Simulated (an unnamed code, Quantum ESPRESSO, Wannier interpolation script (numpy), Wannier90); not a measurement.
# VS2: anomalous Hall and Nernst conductivities from Wannier functions, part 2 of 3

Wanted: a Wannier model of VS2 with spin–orbit coupling, checked against the run, and its Hall response.

unnamed code; PBE, plane waves, spinors with spin–orbit coupling; Wannier interpolation.

So far. Step 2 (Self-consistent run): The largest moment ends at 0.69 μB, far under the largest typed one. Step 3 (Wannier functions): The run wrote the overlaps, projections and energies for the next step.

**4. Berry-phase sums**

Level of this step: Wannier interpolation of PBE plane-wave DFT on spinors with spin-orbit coupling, norm-conserving fully relativistic potentials; rigid bands, intrinsic parts; majority spin along the axis (Wannier interpolation script (numpy)).

Now the model is summed over the zone. Several meshes show the convergence; the finer ones use the symmetry of the state to skip equivalent points.

A script picks the subspace from the projections, lowers the spread by a short descent, and takes spin and orbital operators from the orthonormalised projections. Pairs of states closer than 0.02 eV are damped in the spin and orbital sums (the key broadening serves the optics alone). Meshes are rounded to multiples of the Wannier mesh, and the results are averaged over the point group, which imposes its zeros and equalities. The tops of the windows are set anew from the energies on the Wannier mesh. Vectors are given as (σ_yz, σ_zx, σ_xy). The axis is that of the majority spin, which the programs print as a positive magnetization (up less down electrons); the magnetic moment of electrons points against their spin, so papers that count along it give the other sign.

berry.in reads:

```
seed = w
model = projections
fermi_energy = 7.90168
temperature = 300
threads = 4
electrons = 17
moments = 0.000 0.000 0.686  -0.000 -0.000 -0.017  0.000 -0.000 -0.017
meshes = 30 30 30  60 60 60  90 90 90
reduce_mesh = true
outer_window = -6.62 20.63
frozen_window = -6.62 10.90
subspace_iterations = 15
spread_steps = 150
start = atomic
broadening = 0.05
plane = -0.5 -0.0 -0.5  1 0 0  0 0 1
plane_points = 61
node_window = 0.2
node_mesh = 14
tight_binding_limit = true
bands_file = bands.tsv
path = 0 0 0  0.5 0.5 0.5  0.81759672 0.18240328 0.5  0.5 -0.18240328 0.18240328  0.5 -0 0  0 0 0
check_window = 1.5
```

The run is started by

```
> python berry.py berry.in
```

Output:

```text
Wannier interpolation of Berry-phase quantities

 bands 54, functions 28, k-points 125 (5 5 5), neighbours 8
 states in the outer window: 36 to 45; frozen: 22 to 25
 subspace: Omega_I = 31.3695 A^2 after 15 iterations; least singular value of the projections 2.40e-01; spread descent 150 steps; share on the trial orbitals 0.9855
 total spread 37.1494 A^2
   n      centre (A)                     spread (A^2)
   1    0.0000    0.0000    0.0000     4.0702
   2    0.0000    0.0000    0.0000     4.3241
   3    0.0000    0.0000    0.0000     0.8997
   4    0.0000    0.0000    0.0000     0.9871
   5    0.0000    0.0000    0.0000     0.8870
   6    0.0000    0.0000    0.0000     0.9276
[...]
sums are averaged over 12 operations of the point group (6 with time reversal)
 Fermi level of the model for 17 electrons at 300 K: 7.8638 eV (-38 meV from the typed one)

 bands on the path within 1.5 eV of the Fermi level: miss against the run's own, r.m.s. 9.6 meV, largest 48 meV (1168 levels)
 model ready after 22 s

 anomalous Hall conductivity at the Fermi level (S/cm)
   mesh            T = 0: yz          zx          xy    |  T: yz          zx          xy       seconds   points summed
   30   30   30          0.0         0.0       -45.4  |         0.0         0.0       -77.8      10.6     27000
   60   60   60          0.0         0.0       -98.7  |         0.0         0.0      -108.3       9.5     23625
   90   90   90          0.0         0.0       -85.8  |         0.0         0.0      -103.7      28.3     72500
 mesh 30 30 30: spin Hall z:xy x:yz y:zx      18.4     -49.4      -1.0; orbital    -771.4     -23.7    2103.3; Nernst   0.000   0.000   1.241
 mesh 60 60 60: spin Hall z:xy x:yz y:zx       9.1     -40.4      -1.2; orbital    -774.6     -23.8    2124.8; Nernst   0.000   0.000   1.319
 mesh 90 90 90: spin Hall z:xy x:yz y:zx      10.1     -38.6      -1.2; orbital    -773.1     -23.9    2118.5; Nernst   0.000   0.000   1.509
 without the off-diagonal position elements, mesh 60 60 60, at T:         0.0         0.0      -107.5
 largest part removed by the averaging on the shifted mesh 30 30 30 (noise of model and mesh): ahc 3, shc 14, ohc 24

 at the Fermi level, T = 300 K: states below 17.000, density of states 1.295 /eV a cell
 anomalous Nernst conductivity yz zx xy (A/(m K)):     0.000     0.000     1.509
 plasma energies xx yy zz (eV):    2.916    2.916    0.652
 spin moment of the model (muB):    0.000    0.000    0.725
 orbital moment about the atoms (muB):   0.0000   0.0000  -0.0116
 spin Hall conductivity ((hbar/e) S/cm); rows current, columns field
   x        -3.8        0.0        0.0
             0.0        3.8      -38.6
             0.0        1.2        0.0
   y         0.0        3.8       38.6
             3.8        0.0        0.0
            -1.2        0.0        0.0
   z         0.0       10.1        0.0
           -10.1        0.0        0.0
             0.0        0.0        0.0
 orbital (atom-centred) Hall conductivity ((hbar/e) S/cm); rows current, columns field
   x        -3.7        0.0        0.0
             0.0        3.7      -23.9
             0.0    -2118.5        0.0
   y         0.0        3.7       23.9
             3.7        0.0        0.0
          2118.5        0.0        0.0
   z         0.0     -773.1        0.0
           773.1        0.0        0.0
             0.0        0.0        0.0
[...]
curvature map on 61 x 61 points: largest |Omega| x y z (A^2)        1.0        1.0       14.5

 touching points of neighbouring bands within 0.2 eV: 3 found (3 s; the search isn't exhaustive)
    k (fractional)              lower band  E-EF (eV)  Chern number
   0.2302   0.2302   0.2302       16       0.131       -1
   0.2386   0.2386   0.2386       17       0.142       +1
  -0.2386  -0.2386  -0.2386       17       0.142       -1

 done after 84 s
```

Elapsed: 84 s, on 4 threads of Arm Neoverse V1, shared host; peak memory 0.43 GiB.

Counting electrons on the dense mesh moves the Fermi energy by -38 meV from the typed one; the mesh and smearing of the self-consistent run and the miss of the model all enter. All sums of the script use the moved value.

The model follows the run's bands within 1.5 eV of the Fermi energy to 9.6 meV r.m.s. and 48 meV at worst, inside the 50 and 400 meV that were set as limits.

Wannier model against the run's bands. The electronic bands at the labelled points (eV, zero at the Fermi level of the self-consistent run; # counts the bands kept):

```
          point     #9    #10    #11    #12    #13    #14   #15   #16
              Γ  -0.68  -0.67  -0.27   0.05   0.12   0.14  0.20  0.20
0.47 of the way  -0.67  -0.67   0.01   0.09   0.10   0.10  0.18  0.21
              T  -0.67  -0.67  -0.02   0.06   0.07   0.15  0.20  0.21
0.47 of the way  -2.49  -2.26  -1.46  -1.44  -0.32   0.34  0.53  0.86
             H2  -2.89  -2.78  -2.74  -2.65   0.15   0.48  0.55  1.02
0.47 of the way  -2.90  -2.79  -2.78  -2.69   0.16   0.48  0.56  1.03
             H0  -2.89  -2.77  -2.74  -2.64   0.15   0.47  0.56  1.02
0.47 of the way  -2.91  -2.82  -2.72  -2.65  -0.05   0.46  0.66  0.70
              L  -2.48  -2.44  -1.49  -1.43  -0.90  -0.19  0.28  0.81
0.53 of the way  -1.55  -1.27  -1.12  -1.11  -0.67   0.11  0.66  0.69
              Γ  -0.68  -0.67  -0.27   0.05   0.12   0.14  0.20  0.20
```

The same for DFT:

```
point     #9    #10    #11    #12    #13    #14   #15   #16
    Γ  -0.68  -0.67  -0.27   0.05   0.12   0.14  0.20  0.20
    T  -0.67  -0.67  -0.02   0.06   0.07   0.14  0.20  0.21
   H2  -2.88  -2.77  -2.70  -2.62   0.15   0.45  0.54  1.02
   H0  -2.88  -2.77  -2.70  -2.62   0.15   0.45  0.54  1.02
    L  -2.44  -2.41  -1.49  -1.44  -0.91  -0.20  0.28  0.82
    Γ  -0.68  -0.67  -0.27   0.05   0.12   0.14  0.20  0.20
```

On the meshes from coarse to fine the Hall conductivity along the spin axis at 300 K reads -78, -108 and -104 S/cm. The last step changes it by about 4 %.

On the meshes from coarse to fine the spin Hall component z:xy at 300 K reads 18, 9 and 10 (hbar/e) S/cm. The value is small, and the last step changes it by about 1.

T = 300 K, mesh [90, 90, 90]. The anomalous Hall conductivity, xy by shift of the Fermi energy, zero at the neutral filling:

shift of the Fermi energy (eV), anomalous Hall conductivity, xy (S/cm) and a bar from the least value:
```
    -1.50       -104 #############
    -1.35          5 #################
    -1.20        -26 ################
    -1.05       -106 #############
    -0.95        -69 ###############
    -0.80         24 ##################
    -0.65         73 ###################
    -0.50         79 ###################
    -0.35         70 ###################
    -0.20         71 ###################
    -0.05        -10 ################
     0.00       -104 #############
     0.05       -215 ##########
     0.20       -190 ###########
     0.35        -63 ###############
     0.50        286 ##########################
     0.65        415 ##############################
     0.80         35 ##################
     0.95        -47 ###############
     1.05        -54 ###############
     1.20        -14 ################
     1.35       -525 
     1.50       -137 ############
```

T = 300 K, mesh [90, 90, 90]. Table of anomalous Nernst conductivity, xy by shift of the Fermi energy, zero at the neutral filling:

```
shift of the Fermi energy (eV)  anomalous Nernst conductivity, xy (A/(m K))
                         -1.50                                       -0.424
                         -1.40                                        -0.46
                         -1.35                                        -0.29
                         -1.25                                        0.302
                         -1.20                                        0.403
                         -1.10                                        0.352
                         -1.00                                       -0.277
                         -0.95                                       -0.639
                         -0.85                                       -0.373
                         -0.75                                       -0.277
                         -0.70                                       -0.312
                         -0.60                                       -0.018
                         -0.55                                        -0.04
                         -0.45                                       -0.034
                         -0.35                                        0.225
                         -0.30                                        0.117
                         -0.20                                        -0.09
                         -0.10                                          0.6
                         -0.05                                         1.11
                          0.00                                         1.51
                          0.05                                         1.38
                          0.10                                        0.524
                          0.20                                        -1.34
                          0.30                                       -0.444
                          0.35                                       -0.351
                          0.45                                        -2.53
                          0.55                                        -1.63
                          0.60                                         1.08
                          0.70                                         1.32
                          0.75                                         2.85
                          0.85                                        0.403
                          0.95                                        0.538
                          1.00                                        0.014
                          1.10                                       -0.231
                          1.20                                        0.105
                          1.25                                         1.11
                          1.35                                         3.63
                          1.40                                        -1.83
                          1.50                                        -1.93
```

Bands and moments of 0 K. The anomalous Nernst conductivity, xy by T:

```
T (K)  anomalous Nernst conductivity, xy (A/(m K))
   50                                        0.385
  100                                        0.682
  150                                        0.925
  200                                         1.15
  300                                         1.51
  400                                         1.73
  500                                         1.82
```

T = 300 K, mesh [90, 90, 90]. Table of spin Hall conductivity, z:xy by shift of the Fermi energy, zero at the neutral filling:

shift of the Fermi energy (eV), spin Hall conductivity, z:xy ((hbar/e) S/cm) and a bar from the least value:
```
    -1.50        -14 ####################
    -1.35         53 #########################
    -1.20         56 #########################
    -1.05         47 #########################
    -0.95         45 #########################
    -0.80         50 #########################
    -0.65         26 #######################
    -0.50         28 #######################
    -0.35         29 #######################
    -0.20         41 ########################
    -0.05         26 #######################
     0.00         10 ######################
     0.05         14 ######################
     0.20         84 ############################
     0.35        111 ##############################
     0.50         33 ########################
     0.65        -23 ###################
     0.80          6 #####################
     0.95        -24 ###################
     1.05        -23 ###################
     1.20        -14 ####################
     1.35       -249 
     1.50        -70 ###############
```

Sign(Ω) log10(1 + |Ω|/Å²), Ω along z of the filled states over k along [1.0, 0.0, 0.0] and k along [0.0, 0.0, 1.0].

Values, 12 rows by 16 columns, each cell a mean:
```
-0.01 -0.03 -0.01  0.00  0.00 -0.02 -0.04 -0.02 -0.02 -0.03 -0.03 -0.01 -0.02 -0.04 -0.02 -0.01
-0.03  0.00  0.00  0.00  0.00 -0.02 -0.03 -0.01 -0.01 -0.02 -0.03 -0.03 -0.02 -0.01 -0.01 -0.03
 0.01  0.00  0.00  0.00  0.01 -0.02 -0.02 -0.02 -0.02 -0.02 -0.02  0.00  0.00 -0.01 -0.03 -0.01
 0.00  0.00  0.00  0.00 -0.01 -0.03 -0.02 -0.02  0.00  0.01  0.03  0.03  0.00 -0.02 -0.02  0.00
-0.03 -0.03 -0.03 -0.03 -0.02 -0.03 -0.02  0.07  0.17  0.17  0.09  0.00 -0.02 -0.02 -0.03 -0.03
-0.03 -0.02 -0.02 -0.02 -0.02  0.01  0.12  0.43  0.60  0.29  0.07 -0.01 -0.02 -0.02 -0.02 -0.02
-0.02 -0.02 -0.02 -0.02 -0.01  0.07  0.29  0.60  0.43  0.12  0.01 -0.02 -0.02 -0.02 -0.02 -0.03
-0.03 -0.03 -0.02 -0.02  0.00  0.09  0.17  0.17  0.07 -0.02 -0.03 -0.02 -0.03 -0.03 -0.03 -0.03
 0.00 -0.02 -0.02  0.00  0.03  0.03  0.01  0.00 -0.02 -0.02 -0.03 -0.01  0.00  0.00  0.00  0.00
-0.01 -0.03 -0.01  0.00  0.00 -0.02 -0.02 -0.02 -0.02 -0.02 -0.02  0.01  0.00  0.00  0.00  0.01
-0.03 -0.01 -0.01 -0.02 -0.03 -0.03 -0.02 -0.01 -0.01 -0.03 -0.02  0.00  0.00  0.00  0.00 -0.03
-0.01 -0.02 -0.04 -0.02 -0.01 -0.03 -0.03 -0.02 -0.02 -0.04 -0.02  0.00  0.00 -0.01 -0.03 -0.01
```
Columns: k along [1.0, 0.0, 0.0] from -0.5 to 0.5; rows upwards: k along [0.0, 0.0, 1.0] from -0.5 to 0.5.

Touching points found near the Fermi energy:

```
     k1       k2       k3  lower band of the model  E - EF (eV)  Chern number (0: line or unresolved)
 0.2302   0.2302   0.2302                       16        0.131                                    -1
 0.2386   0.2386   0.2386                       17        0.142                                     1
-0.2386  -0.2386  -0.2386                       17        0.142                                    -1
```

**5. Another try**

This run tests a mistake that is easy to make.

berry.in reads:

```
seed = w
model = projections
fermi_energy = 7.90168
temperature = 300
threads = 4
moments = 0.000 0.000 0.686  -0.000 -0.000 -0.017  0.000 -0.000 -0.017
meshes = 30 30 30  60 60 60
reduce_mesh = true
outer_window = -6.62 20.63
subspace_iterations = 15
spread_steps = 150
start = atomic
broadening = 0.05
use_projections = 2
frozen_window = 7.80 8.00
bands_file = bands.tsv
path = 0 0 0  0.5 0.5 0.5  0.81759672 0.18240328 0.5  0.5 -0.18240328 0.18240328  0.5 -0 0  0 0 0
check_window = 1.5
```

The run is started by

```
> python berry.py berry.in
```

Output:

```text
Wannier interpolation of Berry-phase quantities

 bands 54, functions 10, k-points 125 (5 5 5), neighbours 8
 states in the outer window: 36 to 45; frozen: 0 to 3
 subspace: Omega_I = 10.4760 A^2 after 15 iterations; least singular value of the projections 2.67e-11; spread descent 150 steps; share on the trial orbitals 0.9703
 total spread 12.9864 A^2
   n      centre (A)                     spread (A^2)
   1    0.0000    0.0000   -0.0020     1.9395
   2    0.0000   -0.0001   -0.0001     0.8605
   3    0.0000    0.0000   -0.0007     1.5340
   4   -0.0012   -0.0103   -0.0278     1.3662
   5    0.0000   -0.0001   -0.0006     1.5640
   6    0.0012   -0.0096    0.0433     1.8004
[...]
sums are averaged over 12 operations of the point group (6 with time reversal)

 bands on the path within 1.5 eV of the Fermi level: miss against the run's own, r.m.s. 396.4 meV, largest 1433 meV (1308 levels)
 model ready after 4 s

 anomalous Hall conductivity at the Fermi level (S/cm)
   mesh            T = 0: yz          zx          xy    |  T: yz          zx          xy       seconds   points summed
   30   30   30          0.0         0.0       184.4  |         0.0         0.0       353.0       1.1     27000
   60   60   60          0.0         0.0       153.4  |         0.0         0.0       287.6       1.0     23625
 mesh 30 30 30: spin Hall z:xy x:yz y:zx      35.2     -10.6      -1.7; orbital     938.7    -168.0      81.6; Nernst   0.000   0.000  -3.152
 mesh 60 60 60: spin Hall z:xy x:yz y:zx      33.9     -15.3      -6.9; orbital     949.6    -169.6      74.6; Nernst   0.000   0.000  -2.315
 largest part removed by the averaging on the shifted mesh 30 30 30 (noise of model and mesh): ahc 25, shc 62, ohc 108

 at the Fermi level, T = 300 K: states below 7.146, density of states 5.417 /eV a cell
 anomalous Nernst conductivity yz zx xy (A/(m K)):     0.000     0.000    -2.315
 plasma energies xx yy zz (eV):    2.669    2.669    0.889
 spin moment of the model (muB):    0.000    0.000    1.254
 orbital moment about the atoms (muB):   0.0000   0.0000   0.0340
 spin Hall conductivity ((hbar/e) S/cm); rows current, columns field
   x        90.4        0.0        0.0
             0.0      -90.4      -15.3
             0.0        6.9        0.0
   y         0.0      -90.4       15.3
           -90.4        0.0        0.0
            -6.9        0.0        0.0
   z         0.0       33.9        0.0
           -33.9        0.0        0.0
             0.0        0.0        0.0
 orbital (atom-centred) Hall conductivity ((hbar/e) S/cm); rows current, columns field
   x       -57.2        0.0        0.0
             0.0       57.2     -169.6
             0.0      -74.6        0.0
   y         0.0       57.2      169.6
            57.2        0.0        0.0
            74.6        0.0        0.0
   z         0.0      949.6        0.0
          -949.6        0.0        0.0
             0.0        0.0        0.0
[...]
done after 6 s
```

Elapsed: 6.4 s, on 4 threads; peak memory 0.29 GiB.

The run finished. A setting was moved off its sound value on purpose, so it serves as a test and not as the result.

The fault put into the input: d and f orbitals alone for bands with s and p character (use_projections = "2" and frozen_window = "7.80 8.00").

The two runs compared:

```
                                               quantity  this run  first run  difference
 miss along the path near the Fermi energy, r.m.s. (eV)   0.39641  0.0095837       0.387
miss along the path near the Fermi energy, largest (eV)    1.4328   0.048033        1.38
                                      total spread (Å²)    12.986     37.149       -24.2
           Hall conductivity along the spin axis (S/cm)       288       -104         392
                 spin Hall conductivity ((hbar/e) S/cm)        34         10          24
```

The Hall conductivity along the spin axis changes sign: 288 S/cm against -104 S/cm.

States near the Fermi energy mix d with s and p character, which a model of d functions alone can't follow. The s and p orbitals have to be projected too.

(Part 2 of 3 ends here.)

[Logs and program files are shortened in this print: banners, set-up blocks, solver, clock and traceback lines can be left out without a mark of their own.]

[Logs are printed without paths, hosts, clocks, repeated set-up lines and the standing remarks that a program may print on its own settings, such as how far it seeks lower states.]

[Hosts, paths, dates, database ids (printed as entryN), source tags and the programs' standing remarks are cut or masked in the printed files.]

[Where a cell is said to come from a database of computed structures, the database is the Materials Project.]

[Lattice constants of own cells that a recipe calls measured were typed without a cited source.]

[This study's Quantum ESPRESSO runs used version 7.5.]
